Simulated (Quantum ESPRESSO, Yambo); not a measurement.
# Excitons of GeS (Pnma): kernels and approximations, part 2 of 4

Aim: follow the lowest exciton of GeS (Pnma) as the mesh is refined.

Quantum ESPRESSO 7.5 and Yambo 5.3.0; PBE and many-body steps on it, plane waves. Known limits of the many-body steps: not at the basis limit; no spin-orbit coupling; coarse k mesh; bindings not settled in the k mesh.

So far. Step 4 (Screening and self-energy, 1×4×4 mesh, 187 bands …): The gap on the mesh goes from 1.13 eV to 1.61 eV, a correction of +0.48 eV. Step 5 (Empty states on the mesh, 1×4×4 mesh, 94 bands): On this mesh the gap is 1.130 eV.

### Step 7. Excitons

Light makes an electron and a hole together. The Bethe-Salpeter equation adds their screened attraction and their exchange, in a window of bands around the gap.

This step: Bethe-Salpeter equation on PBE with a scissors shift, plane waves, norm-conserving pseudopotentials.

bse3.in reads:

```
optics
bss
bse
em1s
dipoles
rim_cut
RandQpts= 1000000
RandGvec= 1 RL
Chimod= "HARTREE"
BSKmod= "SEX"
BSEmod= "resonant"
BSSmod= "d"
BSENGexx= 20 Ry
BSENGBlk= 4 Ry
% BSEQptR
 1 | 1 |
%
% BSEBands
 53 | 60 |
%
% BEnRange
 0 | 4 | eV
%
% BDmRange
 0.1 | 0.1 | eV
%
BEnSteps= 81
% BLongDir
 1 | 0 | 0 |
%
% BndsRnXs
 37 | 94 |
%
NGsBlkXs= 4 Ry
% LongDrXs
 1 | 1 | 1 |
%
% KfnQP_E
 0.481 | 1.0 | 1.0 |
%
WRbsWF
FFTGvecs= 52 Ry
```

On the command line:

```sh
$ OMP_NUM_THREADS=2 mpirun -n 4 yambo -F bse3.in -J bse3 -C bse3 > bse3.log
```

The program printed:

```text
 Yambo, version 5.3.0

 [02] CORE Variables Setup
 =========================

  [... cell, symmetries and grids as in the set-up ...]

  [02.05] Energies & Occupations
  ==============================

  [X] === General ===
  [X] Electronic Temperature                        :  0.000000  0.000000 [eV K]
  [X] Bosonic    Temperature                        :  0.000000  0.000000 [eV K]
  [X] Finite Temperature mode                       : no
  [X] El. density                                   :  0.68176E+24 [cm-3]
  [X] Fermi Level                                   :  8.538630 [eV]

  [X] === Gaps and Widths ===
  [X] Conduction Band Min                           :  1.130357 [eV]
  [X] Valence Band Max                              :  0.000000 [eV]
  [X] Filled Bands                                  :   56
  [X] Empty Bands                                   :   57   94
  [X] Direct Gap                                    :  1.130357 [eV]
  [X] Direct Gap localized at k                     :  1
  [X] Indirect Gap                                  :  1.130357 [eV]
  [X] Indirect Gap between kpts                     :  1  1
  [X] Last valence band width                       :  1.375053 [eV]
  [X] 1st conduction band width                     :  2.026474 [eV]

 [03] Transferred momenta grid and indexing
 ==========================================

 [BZ sampling] Q-grid is User defined and/or read from the database

 IBZ Q-points                                      :  10
 BZ  Q-points                                      :  16

 K/Q-points units:
 rlu = crystal or reduced units; cc = cartesian coordinates; iku = interal k-units

 Q [ 1]         [rlu]:  0.000000  0.000000  0.000000
 Q [ 2]         [rlu]:  0.000000  0.000000  0.250000
 Q [ 3]         [rlu]:  0.000000  0.000000 -0.500000
 Q [ 4]         [rlu]:  0.000000  0.250000  0.000000
 Q [ 5]         [rlu]:  0.000000  0.250000  0.250000
 Q [ 6]         [rlu]:  0.000000  0.250000 -0.500000
 Q [ 7]         [rlu]:  0.000000 -0.500000  0.000000
 Q [ 8]         [rlu]:  0.000000 -0.500000  0.250000
 Q [ 9]         [rlu]:  0.000000 -0.500000 -0.500000
 Q [10]         [rlu]:  0.000000  0.250000 -0.250000

  [03.01] X + BSE indexes
  =======================

   [03.01.01] Sigma indexes
   ========================

 [04] Coloumb potential Random Integration (RIM)
 ===============================================

  [04.01] RIM initialization
  ==========================

  * Diagonal components only detected *

  8 x (sBL volume)        :  0.111873 [a.u.]
  sBZ random points       :  1000000
  Points outside the sBZ  :   7992674
  RL volume               :  0.223746 [a.u.]
  Integrated volume       :  0.223952 [a.u.]

  [04.02] RIM integrals
  =====================

  Gamma point sphere radius             :  0.087403 [a.u.]
  Points outside the sphere             :   799804
  [Int_sBZ(q=0) 1/q^2]*(Vol_sBZ)^(-1/3) =:  7.513801
                                 should be <:  7.795600

  Summary of Coulomb integrals for non-metallic bands |Q|[au] RIM/Bare

  Q [1] 0.100000E-4 0.963852 * Q [2] 0.193354 0.893657
  Q [4] 0.227984 0.997590 * Q [10] 0.298936 0.996995
  Q [5] 0.298936 0.996328 * Q [3] 0.386708 0.976461
  Q [6] 0.448910 0.991007 * Q [7] 0.455968 1.005000
  Q [8] 0.495270 1.002590 * Q [9] 0.597871 0.999562

 [05] External/Internal QP corrections
 =====================================

 [QP_apply] Action to be applied: USER defined scissor

  [05.01]  QP corrections report
  ==============================

  [K+QP] === General ===
  [K+QP] Electronic Temperature                     :  0.000000  0.000000 [eV K]
  [K+QP] Bosonic    Temperature                     :  0.000000  0.000000 [eV K]
  [K+QP] Finite Temperature mode                    : no
  [K+QP] El. density                                :  0.68176E+24 [cm-3]
  [K+QP] Fermi Level                                :  0.000000 [eV]

  [K+QP] === Gaps and Widths ===
  [K+QP] Conduction Band Min                        :  1.611357 [eV]
[...]

 [11] Game Over & Game summary
```

This step gave:

```
transitions in the window                                      : 256
direct gap of the transition levels                            : 1.611 eV
lowest state                                                   : 1.471 eV
first strong exciton (over a fiftieth of the strongest listed) : 1.952 eV
binding of the lowest state below the direct gap               : 0.1406 eV
Coulomb term of one mesh cell                                  : 0.1829 eV
```

The binding is 0.77 times the screened Coulomb term of one mesh cell (0.18 eV), so it is not shown settled.

The lowest state lies at 1.471 eV, 0.141 eV under the direct gap.

Lines within 3 meV are set at the lowest of them, and the highest group, which the list may cut short, is left out. Exciton lines, with heights relative to the strongest:

| position (eV) | lines merged | strength, relative |
| --- | --- | --- |
| 1.471 | 1 | 0.0 |
| 1.952 | 1 | 60 |
| 1.961 | 1 | 0.0 |
| 2.136 | 1 | 0.0 |
| 2.146 | 1 | 0.0 |
| 2.229 | 1 | 0.1 |
| 2.243 | 1 | 0.0 |
| 2.252 | 1 | 100 |
| 2.267 | 1 | 0.0 |
| 2.271 | 1 | 0.0 |
| 2.292 | 1 | 0.0 |
| 2.303 | 1 | 4.7 |
| 2.309 | 1 | 0.0 |
| 2.322 | 1 | 0.0 |
| 2.334 | 2 | 8.3 |
| 2.349 | 1 | 0.0 |
| 2.387 | 2 | 0.0 |
| 2.391 | 1 | 0.0 |
| 2.443 | 1 | 0.0 |
| 2.475 | 1 | 0.0 |
| 2.497 | 1 | 30 |

Field along x; broadening 0.1 eV; transition window only. Limits: finite bands, cutoff and mesh; no spin-orbit coupling; coarse k mesh; exciton not shown settled in the k mesh. ε₂ against photon energy; read off at these points:

| photon energy (eV) | BSE | no electron-hole interaction |
| --- | --- | --- |
| 0.00 | 0.360 | 0.294 |
| 0.10 | 0.393 | 0.318 |
| 0.20 | 0.429 | 0.345 |
| 0.30 | 0.472 | 0.375 |
| 0.45 | 0.549 | 0.429 |
| 0.55 | 0.612 | 0.472 |
| 0.65 | 0.688 | 0.522 |
| 0.75 | 0.779 | 0.581 |
| 0.85 | 0.890 | 0.651 |
| 0.95 | 1.03 | 0.735 |
| 1.10 | 1.31 | 0.899 |
| 1.20 | 1.58 | 1.04 |
| 1.30 | 1.95 | 1.23 |
| 1.40 | 2.47 | 1.48 |
| 1.50 | 3.29 | 1.82 |
| 1.60 | 4.67 | 2.32 |
| 1.75 | 9.84 | 3.70 |
| 1.85 | 20.9 | 5.67 |
| 1.95 | 40.4 | 10.4 |
| 2.05 | 30.8 | 22.7 |
| 2.15 | 38.8 | 24.3 |
| 2.25 | 68.2 | 22.4 |
| 2.40 | 37.7 | 57.3 |
| 2.50 | 38.7 | 50.1 |
| 2.60 | 41.7 | 38.0 |
| 2.65 | 46.4 | 39.8 |
| 2.70 | 42.7 | 42.4 |
| 2.80 | 29.6 | 46.2 |
| 2.90 | 38.7 | 29.4 |
| 2.95 | 42.1 | 26.9 |
| 3.05 | 35.0 | 38.4 |
| 3.15 | 27.3 | 44.1 |
| 3.25 | 19.3 | 41.6 |
| 3.35 | 16.5 | 24.8 |
| 3.45 | 11.0 | 22.2 |
| 3.55 | 8.37 | 16.9 |
| 3.70 | 5.93 | 10.7 |
| 3.80 | 5.89 | 8.96 |
| 3.90 | 9.40 | 7.53 |
| 4.00 | 7.93 | 10.3 |

### Step 8. Triplet (no exchange term)

bse4.in, as its differences from bse3.in of step 7:

```diff
@@ -12,3 +12,3 @@
 BSSmod= "d"
-BSENGexx= 20 Ry
+BSENGexx= 1 RL
 BSENGBlk= 4 Ry
```

On the command line:

```sh
$ OMP_NUM_THREADS=2 mpirun -n 4 yambo -F bse4.in -J bse4,bse3_W -C bse4 > bse4.log
```

The program printed:

```text
 Yambo, version 5.3.0

 [02] CORE Variables Setup
 =========================

  [... cell, symmetries and grids as in the set-up ...]

  [02.05] Energies & Occupations
  ==============================

  [X] === General ===
  [X] Electronic Temperature                        :  0.000000  0.000000 [eV K]
  [X] Bosonic    Temperature                        :  0.000000  0.000000 [eV K]
  [X] Finite Temperature mode                       : no
  [X] El. density                                   :  0.68176E+24 [cm-3]
  [X] Fermi Level                                   :  8.538630 [eV]

  [X] === Gaps and Widths ===
  [X] Conduction Band Min                           :  1.130357 [eV]
  [X] Valence Band Max                              :  0.000000 [eV]
  [X] Filled Bands                                  :   56
  [X] Empty Bands                                   :   57   94
  [X] Direct Gap                                    :  1.130357 [eV]
  [X] Direct Gap localized at k                     :  1
  [X] Indirect Gap                                  :  1.130357 [eV]
  [X] Indirect Gap between kpts                     :  1  1
  [X] Last valence band width                       :  1.375053 [eV]
  [X] 1st conduction band width                     :  2.026474 [eV]

 [03] Transferred momenta grid and indexing
 ==========================================

 IBZ Q-points                                      :  10
 BZ  Q-points                                      :  16

 K/Q-points units:
 rlu = crystal or reduced units; cc = cartesian coordinates; iku = interal k-units

 Q [ 1]         [rlu]:  0.000000  0.000000  0.000000
 Q [ 2]         [rlu]:  0.000000  0.000000  0.250000
 Q [ 3]         [rlu]:  0.000000  0.000000 -0.500000
[...]

 [11] Game Over & Game summary
[key lines of the parts left out:]
```

The lowest triplet lies at 1.437 eV; without spin-orbit coupling triplets are dark, so no spectrum is read.

### Step 9. Empty states on the mesh, 2×4×4 mesh, 94 bands

This step: Quantum ESPRESSO 7.5; DFT, PBE, plane waves, norm-conserving pseudopotentials.

pw.in reads:

```
&control
  calculation = 'nscf'
  prefix = 'x'
  outdir = 'o'
  pseudo_dir = 'pseudo'
/
&system
  ibrav = 0
  nat = 8
  ntyp = 2
  ecutwfc = 116.0
  nbnd = 94
  force_symmorphic = .true.
/
&electrons
  conv_thr = 1e-9
  electron_maxstep = 80
  diago_full_acc = .true.
  diago_thr_init = 5e-6
/
ATOMIC_SPECIES
  Ge 72.63 Ge.upf
  S 32.06 S.upf
CELL_PARAMETERS angstrom
  10.4810000000 0.0000000000 0.0000000000
  0.0000000000 3.6460000000 0.0000000000
  0.0000000000 0.0000000000 4.2990000000
ATOMIC_POSITIONS crystal
  Ge 0.1221000000 0.2500000000 0.1277000000
  Ge 0.3779000000 0.7500000000 0.6277000000
  Ge 0.6221000000 0.2500000000 0.3723000000
  Ge 0.8779000000 0.7500000000 0.8723000000
  S 0.8495000000 0.2500000000 0.5023000000
  S 0.6505000000 0.7500000000 0.0023000000
  S 0.3495000000 0.2500000000 0.9977000000
  S 0.1505000000 0.7500000000 0.4977000000
K_POINTS automatic
  2 4 4 0 0 0
```

On the command line:

```sh
$ OMP_NUM_THREADS=1 mpirun -n 8 pw.x -nk 4 -in pw.in > pw.out
```

The program printed:

```text
[banner, memory and clock lines left out]
Program PWSCF v.7.5 starts

     Atomic positions and unit cell read from directory:
     o/x.save/

     Message from routine setup:
     using ibrav=0 with symmetry is DISCOURAGED, use correct ibrav instead

     bravais-lattice index     =            0
     lattice parameter (alat)  =      19.8062  a.u.
     unit-cell volume          =    1108.6218 (a.u.)^3
     number of atoms/cell      =            8
     number of atomic types    =            2
     number of electrons       =       112.00
[...]
k = 0.0000 0.0000-1.2190 ( 23404 PWs)   bands (ev):

  -154.9971-154.9971-154.9969-154.9969-102.1517-102.1517-102.1516-102.1516
  -102.1433-102.1433-102.1433-102.1432-102.0977-102.0976-102.0976-102.0976
[...]
17.8822  17.8822  17.9920  17.9920  19.1149  19.1149  19.7050  19.7050
    20.0702  20.0702  20.9388  20.9389  21.7876  21.7876  22.2368  22.2368
    23.3990  23.3991  23.9337  23.9337  24.5075  24.5075

          k = 0.0000 0.7187 0.0000 ( 23374 PWs)   bands (ev):

     [... further k-points ...]

     highest occupied, lowest unoccupied level (ev):     8.5386    9.6690

     XML data file, pseudopotentials, collected wavefunctions
```

The job ended after 36 s (8 MPI ranks; peak memory 1.5 GiB).

Numbers from this step:

```
gap                                                           : 1.130 eV
k of the valence top                                          : 0, 0, 0
k of the conduction bottom                                    : 0, 0, 0
least direct gap                                              : 1.130 eV
k points computed                                             : 20
lowest point of the top converged band, above the valence top : 15.09 eV
```

On this mesh the gap is 1.130 eV.

### Step 10. Conversion and set-up

This step: Yambo 5.3.0; conversion and set-up on PBE, plane waves, norm-conserving pseudopotentials.

On the command line:

```sh
$ (cd o/x.save; p2y > p2y.log; mv SAVE ../..); yambo > setup.log
```

The program printed:

```text
 Yambo, version 5.3.0

 [02] CORE Variables Setup
 =========================

  [02.01] Unit cells
  ==================

  Cell kind             :  Unknown
  Atoms in the cell     :  Ge  S
  number of Ge atoms    :   4
  number of S  atoms    :   4

  List of atomic masses
  Mass of Ge    :  72.63000
  Mass of S     :  32.06000

  List of atomic coordinates    : [cc]
  Ge1       :  2.418339  1.722485  1.037426  order 1
  Ge2       :  7.484770  5.167456  5.099392  order 2
  Ge3       :  12.32145   1.72249   3.02454  order 3
  Ge4       :  17.38788   5.16746   7.08651  order 4
[...]
K/Q-points units:
 rlu = crystal or reduced units; cc = cartesian coordinates; iku = interal k-units

 Q [ 1]         [rlu]:  0.000000  0.000000  0.000000
 Q [ 2]         [rlu]:  0.000000  0.000000  0.250000
 Q [ 3]         [rlu]:  0.000000  0.000000 -0.500000
[...]
Q [ 8]         [rlu]:  0.000000 -0.500000  0.250000
 Q [ 9]         [rlu]:  0.000000 -0.500000 -0.500000
 Q [10]         [rlu]: -0.500000  0.000000  0.000000
     [... 8 further rows ...]
 Q [19]         [rlu]:  0.000000  0.250000 -0.250000
 Q [20]         [rlu]:  0.500000  0.250000 -0.250000

  [03.01] X indexes
  =================

   [03.01.01] Sigma indexes
   ========================

 [06] Game Over & Game summary
```

(Part 2 of 4 ends here.)

[Paths, hosts, dates, memory and timing lines, banners, echoed tables and standing remarks are left out of the program output.]

[Logs are printed without paths, hosts, clocks, repeated set-up lines and the standing remarks that a program may print on its own settings, such as how far it seeks lower states.]

[Runs of the session that timed out or met a known fault of the program may be left out.]

[Hosts, paths, dates, database ids (printed as entryN), source tags and the programs' standing remarks are cut or masked in the printed files.]
